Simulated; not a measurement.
# Sc_Mg (−1) in a 54-atom cell of MgO (Fm-3m), part 2 of 2

How does the lattice of MgO (Fm-3m) respond to Sc_Mg at charge −1, and which states lie at the filling edge? The model is a cell of 54 host atoms with 1 Mg taken out and 1 Sc put in.

Plane-wave PAW DFT, r2SCAN; relaxation and single points of a defect supercell at fixed charge in a uniform background.

So far: Starting point; Geometry, r2SCAN.

## Step 3: Single point

Level of this step: plane-wave PAW DFT, r2SCAN; single point of a charged defect supercell on the structure relaxed with r2SCAN; PAW set soft_1.

Defect states can disperse in a cell of this size, so the energy is taken again at a 2×2×2 shifted mesh, on the relaxed structure. This run also reports how far each state near the gap is spread.

The sampling is now a 2×2×2 shifted mesh.

Contents of qm1.point/input.yaml:

```yaml
crystal:
  checkpoint: "../qm1.relax.run"
  host: checkpoint
total_charge: -1
basis:
  ecutwfc: 500
  xc_grid: 2
hamiltonian:
  xc: r2scan
  pseudopotentials: { kind: paw, paw: { folder: soft_1 } }
kpoints:
  mp_grid: { grid: [2, 2, 2], shift: [0.5, 0.5, 0.5] }
scf:
  occupations: { method: fermi_dirac, width: 0.01 }
  max_iter: 60
output:
  forces: true
  eigenvalues: true
  charged_corrections:
    epsilon: 3.24
    static_epsilon: 10.37
    defect_position: [0.666667, 0.666667, 0.333333]
  eigenstates: { localisation: true }
  populations: true
  band_densities: [{ bands: [v1, v1] }, { bands: [c1, c1] }]
  write_density: true
  write_potential: true
  volumetric_format: npy
  elf: true
checkpoint:
  read: "../qm1.relax.run"
  write: "../qm1.point.run"
  compress: false
  write_wavefunctions: false
  write_every: 100000
```

Started as:

```console
dft run input.yaml --threads 4 --pin off --max-ram 7536MiB --backend cpu --events-out ev --progress --plain --runs-dir out
```

Numbers of over 12 decimals in the logs are rounded to 6 here.

The program printed:

```text
[...]
crystal.checkpoint: the structure is that of <dir>, a `relax` run, at its step 9: its result, under r2scan at a charge of -1 e; 54 atoms read, 0 with a starting moment; crystal.structure_sha256 for this input is
[...]
Crystal: 54 atoms, lattice volume = 502.776 Å³
Basis set: ecut = 500 eV, 12675 PW (Γ), exchange–correlation on 144×144×144 points (8 copies of the dense FFT grid, shifted against one another)
Bands: 271, of which v1, the nominal top of the filled ones, is band 217 counted from 1 (216 counted from 0)
Symmetry: 1 space group operations
[...]
k-points: 4 of 8 (time reversal used)
[...]
Stability of the state it starts from, as read at its close in the unpolarized treatment: not read negative (Ritz values of 1 − χ₀K, real part plus size of imaginary part, from 0.94 to 1.1, by its mixing steps under no symmetry)
[...]
SCF iter  17: F=-67652.343676 eV  HF=-67652.343676 eV  |F-HF|=5.24e-10  |Δ(HF+E_count)|=   3.09e-9  Δρ=3.58e-7  dr2=7.02e-10  dr2_τ=1.98e-11  ethr=2.30e-11  ⟨swp⟩=13.8  Hψ=8075  notcnv=0
SCF 1 converged in 17 iterations: F = -67652.343676 eV  dr2 = 7.02e-10
[...]
SCF converged after 17 iterations
Free energy (F): -67652.343676 eV
[...]
Internal energy: -67652.335007 eV  (E = F + TS)
E sigma→0 (E₀):  -67652.339342 eV
Entropy (-TS):   -0.008669 eV (-0.161 meV/atom)
Fermi energy:    14.905725 eV
[...]
--- Forces (eV/Å), atoms counted from 1 ---
  atom   1  Mg     0.01550869     0.01437989    -0.16500988
  atom   2  O      0.00597251     0.00349519     0.01552960
  [... 25 atoms left out ...]
  atom  28  O     -0.02044770    -0.01373723    -0.71646671
  [... 3 atoms left out ...]
  atom  32  O     -0.01730213    -0.71322459    -0.01100464
  atom  33  Mg    -0.00179180     0.19333455     0.19093923
  atom  34  O      0.71503087     0.02095156     0.02166189
  [... 9 atoms left out ...]
  atom  44  O     -0.71709839    -0.01669294    -0.02267673
  atom  45  Mg     0.18961591    -0.00191245     0.19128300
  atom  46  O      0.01950280     0.71642675     0.01377602
  [... 2 atoms left out ...]
  atom  49  Mg     0.19174220     0.19071926    -0.00346530
  atom  50  O      0.02099523     0.01298958     0.71768625
  atom  51  Sc     0.00723951    -0.00321208    -0.00380902
  [... 3 atoms left out ...]
  max |Σ_I F_I| component: 1.54e-2 eV/Å
--- Charged-cell corrections in eV (Makov–Payne, q = -1.000 e, ε = 3.240 of the electrons, 10.370 with the ions) ---
[...]
E_corr1          = +0.807157  (monopole, q²α_M/2εL)
  F Makov-Payne    = n/a  (the rows are of the electrons' constant alone; dft place-levels tells what screens the charge)
[...]
--- Band table (eV) ---
[...]
[... further k-points left out ...]
--- Löwdin populations: 54 sites ---
  site symbol       q [e]
     0     Mg      8.4602
     1      O      7.4391
  [... 25 atoms left out ...]
    27      O      7.2953
  [... 3 atoms left out ...]
    31      O      7.2947
    32     Mg      8.4532
    33      O      7.2958
  [... 9 atoms left out ...]
    43      O      7.2956
    44     Mg      8.4531
    45      O      7.2946
  [... 2 atoms left out ...]
    48     Mg      8.4531
    49      O      7.2952
    50     Sc     10.3911
  [... 3 atoms left out ...]
  spilling = 0.008567 (of n_electrons = 434.000000)
--- Band densities, each state counted as filled ---
  window                                       electrons  max residual (eV)  cut levels
  bands: [v1, v1]                               2.000000             1.7e-9           0
  bands: [c1, c1]                               2.000000             1.7e-6           0
```

The job ended after 93 s (4 threads of Arm Neoverse V1, shared host; peak memory 3.5 GiB; 6 min of CPU time).

The column dr2 measures how far the density is from self-consistency, as an energy; F and HF (Harris–Foulkes) agree once it is small.

Under r2SCAN at a 2×2×2 shifted mesh the largest force component on this structure is 0.72 eV/Å, so it isn't at rest in these settings.

From eigenstates.tsv, first k-point; energies on the run's zero. The participation number counts the atoms that a state is spread over, of 54; bands count from 0.

```tsv
spin	band	energy (eV)	occupation	participation	largest share on	share
both	212	7.495	2.00	30.0	O10	0.04
both	213	7.495	2.00	30.0	O22	0.04
both	214	7.820	2.00	29.2	O32	0.05
both	215	7.821	2.00	29.1	O34	0.05
both	216	14.002	2.00	53.7	O26	0.02
both	217	14.913	0.66	2.4	Sc51	0.64
both	218	14.970	0.00	2.2	Sc51	0.67
both	219	14.972	0.00	2.2	Sc51	0.67
both	220	15.962	0.00	52.8	O20	0.02
both	221	16.642	0.00	49.8	O6	0.05
both	222	16.682	0.00	50.5	Sc51	0.04
```

Löwdin populations of the atoms near the centre, and their excess over far atoms of the same element, which can also hold differences between inequivalent host sites (the log counts sites from 0):

```tsv
atom	distance from the centre (Å)	electrons	excess
Sc51	0.00	10.391	-
O28	2.13	7.295	-0.143
O32	2.13	7.295	-0.144
O44	2.13	7.296	-0.143
O46	2.13	7.295	-0.144
O34	2.14	7.296	-0.143
O50	2.14	7.295	-0.143
Mg45	2.99	8.453	-0.010
```

ELF in the ac plane at fractional y = 0.667, through the centre, with atoms of Mg and Sc within 0.45 Å of it. It is the smooth field of the valence electrons, not physical close to the nuclei.

Values, 13 rows by 16 columns, each cell a mean:
```
0.24 0.21 0.08 0.15 0.12 0.23 0.26 0.06 0.15 0.11 0.21 0.28 0.10 0.13 0.13 0.16
0.07 0.07 0.09 0.24 0.19 0.06 0.08 0.07 0.19 0.24 0.08 0.08 0.06 0.13 0.26 0.13
0.08 0.24 0.19 0.07 0.08 0.06 0.19 0.24 0.09 0.07 0.07 0.13 0.26 0.13 0.07 0.07
0.20 0.11 0.16 0.07 0.26 0.22 0.12 0.16 0.09 0.17 0.25 0.16 0.13 0.14 0.09 0.27
0.23 0.18 0.07 0.09 0.17 0.22 0.25 0.06 0.10 0.10 0.23 0.27 0.10 0.10 0.08 0.22
0.12 0.08 0.10 0.26 0.15 0.09 0.10 0.06 0.21 0.19 0.08 0.12 0.05 0.16 0.26 0.10
0.09 0.20 0.14 0.11 0.12 0.07 0.17 0.16 0.07 0.10 0.09 0.12 0.16 0.10 0.13 0.10
0.13 0.16 0.21 0.06 0.18 0.17 0.11 0.18 0.10 0.53 0.52 0.35 0.16 0.14 0.07 0.21
0.20 0.15 0.08 0.06 0.23 0.18 0.22 0.07 0.09 0.48 0.30 0.46 0.31 0.08 0.07 0.26
0.20 0.14 0.09 0.22 0.11 0.18 0.19 0.06 0.17 0.18 0.45 0.56 0.40 0.09 0.18 0.10
0.08 0.13 0.10 0.17 0.17 0.07 0.12 0.11 0.12 0.17 0.10 0.10 0.10 0.08 0.20 0.13
0.08 0.22 0.23 0.06 0.10 0.09 0.16 0.28 0.11 0.07 0.11 0.10 0.23 0.16 0.05 0.10
0.22 0.11 0.11 0.06 0.26 0.21 0.16 0.10 0.08 0.18 0.24 0.21 0.08 0.10 0.07 0.28
```
Columns run along a (8.9 Å), rows up along c (8.9 Å). Atoms in or near the plane, at fractional coordinates: Mg at (0.00, 0.00), Mg at (0.00, 0.33), Mg at (0.00, 0.67), Mg at (0.33, 0.00), Mg at (0.33, 0.33), Mg at (0.33, 0.67), Mg at (0.67, 0.00), Sc at (0.67, 0.33), Mg at (0.67, 0.67).

Electrostatic potential energy in the ac plane at fractional y = 0.667, through the centre, with atoms of Mg and Sc within 0.45 Å of it. With pseudopotentials it is smooth inside the atoms' cores, unlike the true potential.

Ten even steps from '_' (-76 eV) to '@' (12 eV), each cell a mean:
```
__..**@@@@@@%%++..__++%%@@@@@@**..__--%%@@@@@@%%--
++==**@@@@@@@@%%**==**%%@@@@@@@@##==++%%@@@@@@@@%%
@@%%%%@@@@@@@@@@@@%%%%@@@@@@@@@@@@%%%%@@@@@@@@@@@@
@@@@@@@@@@@@@@@@@@@@@@@@@@@@@@@@@@@@@@@@@@@@@@@@@@
@@@@@@@@@@@@@@@@@@@@@@@@@@@@@@@@@@@@@@@@@@@@@@@@@@
%%@@@@@@@@@@##**##@@@@@@@@@@%%####%%@@@@@@@@@@####
--##@@@@@@@@++..::**@@@@@@@@##--..==%%@@@@@@%%++..
__--%%@@@@@@**..__..##@@@@@@%%--____==%%@@@@%%++__
__..**@@@@@@%%++....++@@@@@@@@**::__--%%@@@@@@%%--
++++##@@@@@@@@%%**++##@@@@@@@@@@##++++%%@@@@@@@@%%
@@%%@@@@@@@@@@@@@@@@@@@@@@@@@@@@@@@@%%@@@@@@@@@@@@
@@@@@@@@@@@@@@@@@@@@@@@@@@@@@@@@@@@@@@@@@@@@@@@@@@
@@@@@@@@@@@@@@@@@@@@@@@@@@@@@@%%@@@@@@@@@@@@@@@@@@
%%@@@@@@@@@@%%##%%@@@@@@@@@@##**##%%@@@@@@@@@@####
--##@@@@@@@@**::::**@@@@@@@@##====++##@@@@@@%%++::
__--%%@@@@@@**..__..##@@@@@@##==----++%%@@@@@@++__
__..**@@@@@@%%==____++%%@@@@@@**==--==##@@@@@@%%--
++++##@@@@@@@@%%**==**%%@@@@@@%%##++++##@@@@@@@@%%
@@%%@@@@@@@@@@@@@@%%%%@@@@@@@@@@@@%%%%%%@@@@@@@@@@
@@@@@@@@@@@@@@@@@@@@@@@@@@@@@@@@@@@@@@@@@@@@@@@@@@
@@@@@@@@@@@@@@@@@@@@@@@@@@@@@@@@@@@@@@@@@@@@@@@@@@
%%@@@@@@@@@@%%####@@@@@@@@@@%%####%%@@@@@@@@@@%%##
==##@@@@@@@@**::::**@@@@@@@@##--::++%%@@@@@@%%++::
__--%%@@@@@@**..__..##@@@@@@%%::____++@@@@@@@@++__
```
Columns run along a (8.9 Å; values clipped at the 3rd and 97th percentile), rows up along c (8.9 Å). Atoms in or near the plane, at fractional coordinates: Mg at (0.00, 0.00), Mg at (0.00, 0.33), Mg at (0.00, 0.67), Mg at (0.33, 0.00), Mg at (0.33, 0.33), Mg at (0.33, 0.67), Mg at (0.67, 0.00), Sc at (0.67, 0.33), Mg at (0.67, 0.67).

Valence density in the ac plane at fractional y = 0.667, through the centre, with atoms of Mg and Sc within 0.45 Å of it. It is the smooth field of the valence electrons, not physical close to the nuclei.

Values in e/Å³, 13 rows by 16 columns, each cell a mean:
```
11  2  0  0  1  9  4  0  0  0  6  8  0  0  0  2
 0  0  0  0  0  0  0  0  0  0  0  0  0  0  0  0
 0  0  0  0  0  0  0  0  0  0  0  0  0  0  0  0
 5  0  0  0  5  9  1  0  0  1 10  3  0  0  0  7
16  2  0  0  2 16  4  0  0  1 12 11  0  0  0  6
 1  0  0  0  0  0  0  0  0  0  0  1  0  0  0  0
 0  0  0  0  0  0  0  0  0  0  0  0  0  0  0  0
 1  0  0  0  2  2  0  0  0  2  3  1  0  0  0  3
18  2  0  0  5 20  4  0  0  2  7  6  1  0  0  9
 4  1  0  0  0  3  2  0  0  0  2  3  1  0  0  0
 0  0  0  0  0  0  0  0  0  0  0  0  0  0  0  0
 0  0  0  0  1  0  0  0  0  0  1  0  0  0  0  1
12  1  0  0  5 16  2  0  0  2 15  6  0  0  0  9
```
Columns run along a (8.9 Å), rows up along c (8.9 Å). Atoms in or near the plane, at fractional coordinates: Mg at (0.00, 0.00), Mg at (0.00, 0.33), Mg at (0.00, 0.67), Mg at (0.33, 0.00), Mg at (0.33, 0.33), Mg at (0.33, 0.67), Mg at (0.67, 0.00), Sc at (0.67, 0.33), Mg at (0.67, 0.67).

From the caveats of place-levels on the r2SCAN run of this state at a 2×2×2 shifted mesh, each cut to its opening words:

- charge −1: it parts from the run at its places by a charge that spreads by about 3.4 Å along one vector (1.3 Å or more is wide), by its potential at epsilon 3.24, taken [...]
- charge −1: its alignment with the host at atomic sites is doubtful: the cell is too small to show whether the defect's potential has decayed: take a larger one
- charge −1: the host's ions (past the first shell or, of a walk that freed a part, those that it held) aren't shown at rest: they stand up to 0.042 Å off their sites, 0.74 [...]

## Step 4: Results

```json
{"charge": "−1", "total moment": "none, the run has no spin polarisation", "energy over the lowest state of this charge, uncorrected": "0.43 eV", "energy gained in the first finished relaxation of this state as set up": "0.87 eV, from the randomly displaced start", "largest displacement from the ideal sites": "0.05 Å", "neighbours of Sc51": "O 2.13, O 2.13, O 2.13, O 2.13, O 2.13, O 2.13 Å", "move of Sc51 off its site": "0.00 Å", "states at the filling edge": "filled in part"}
```

At charge −1 the cell relaxes by 0.87 eV from its start (a figure that depends in part on that start) in its first finished relaxation; after the last one (r2SCAN) atoms stand up to 0.05 Å from the ideal sites. place-levels (r2SCAN) holds charge −1 at 2 μB (lowest) and 0 μB (0.41 eV over the lowest), and puts (0/−1) at 5.68 eV (with band filling) above the valence top, with a gap of 5.68 eV. Another run of this charge, with another spin or start, lies 0.43 eV lower under r2SCAN at a 2×2×2 shifted mesh, so this is not the ground state. The energy fell by 0.866 eV from the randomly displaced start; against the sites as typed, O34 ends farthest off, by 0.05 Å, once the mean shift is taken out. Under r2SCAN at a 2×2×2 shifted mesh, some levels at the filling edge are filled in part, under a smearing of 0.01 eV. What this leaves open: the images are only 8.9 Å apart; r2SCAN makes the gap too small and tends to spread out bound carriers; force components of up to 0.72 eV/Å remain in a run at the final settings.

[Logs are printed without paths, hosts, clocks, repeated set-up lines and the standing remarks that a program may print on its own settings, such as how far it seeks lower states.]

[Hosts, paths, dates, database ids (printed as entryN), source tags and the programs' standing remarks are cut or masked in the printed files.]

[A defect's name tells the site on which it was built; relaxed atoms can leave that site.]

[For some hosts the program warned that the k-mesh of the response run may be too coarse for force constants and the static dielectric constant; such warnings are not shown here.]
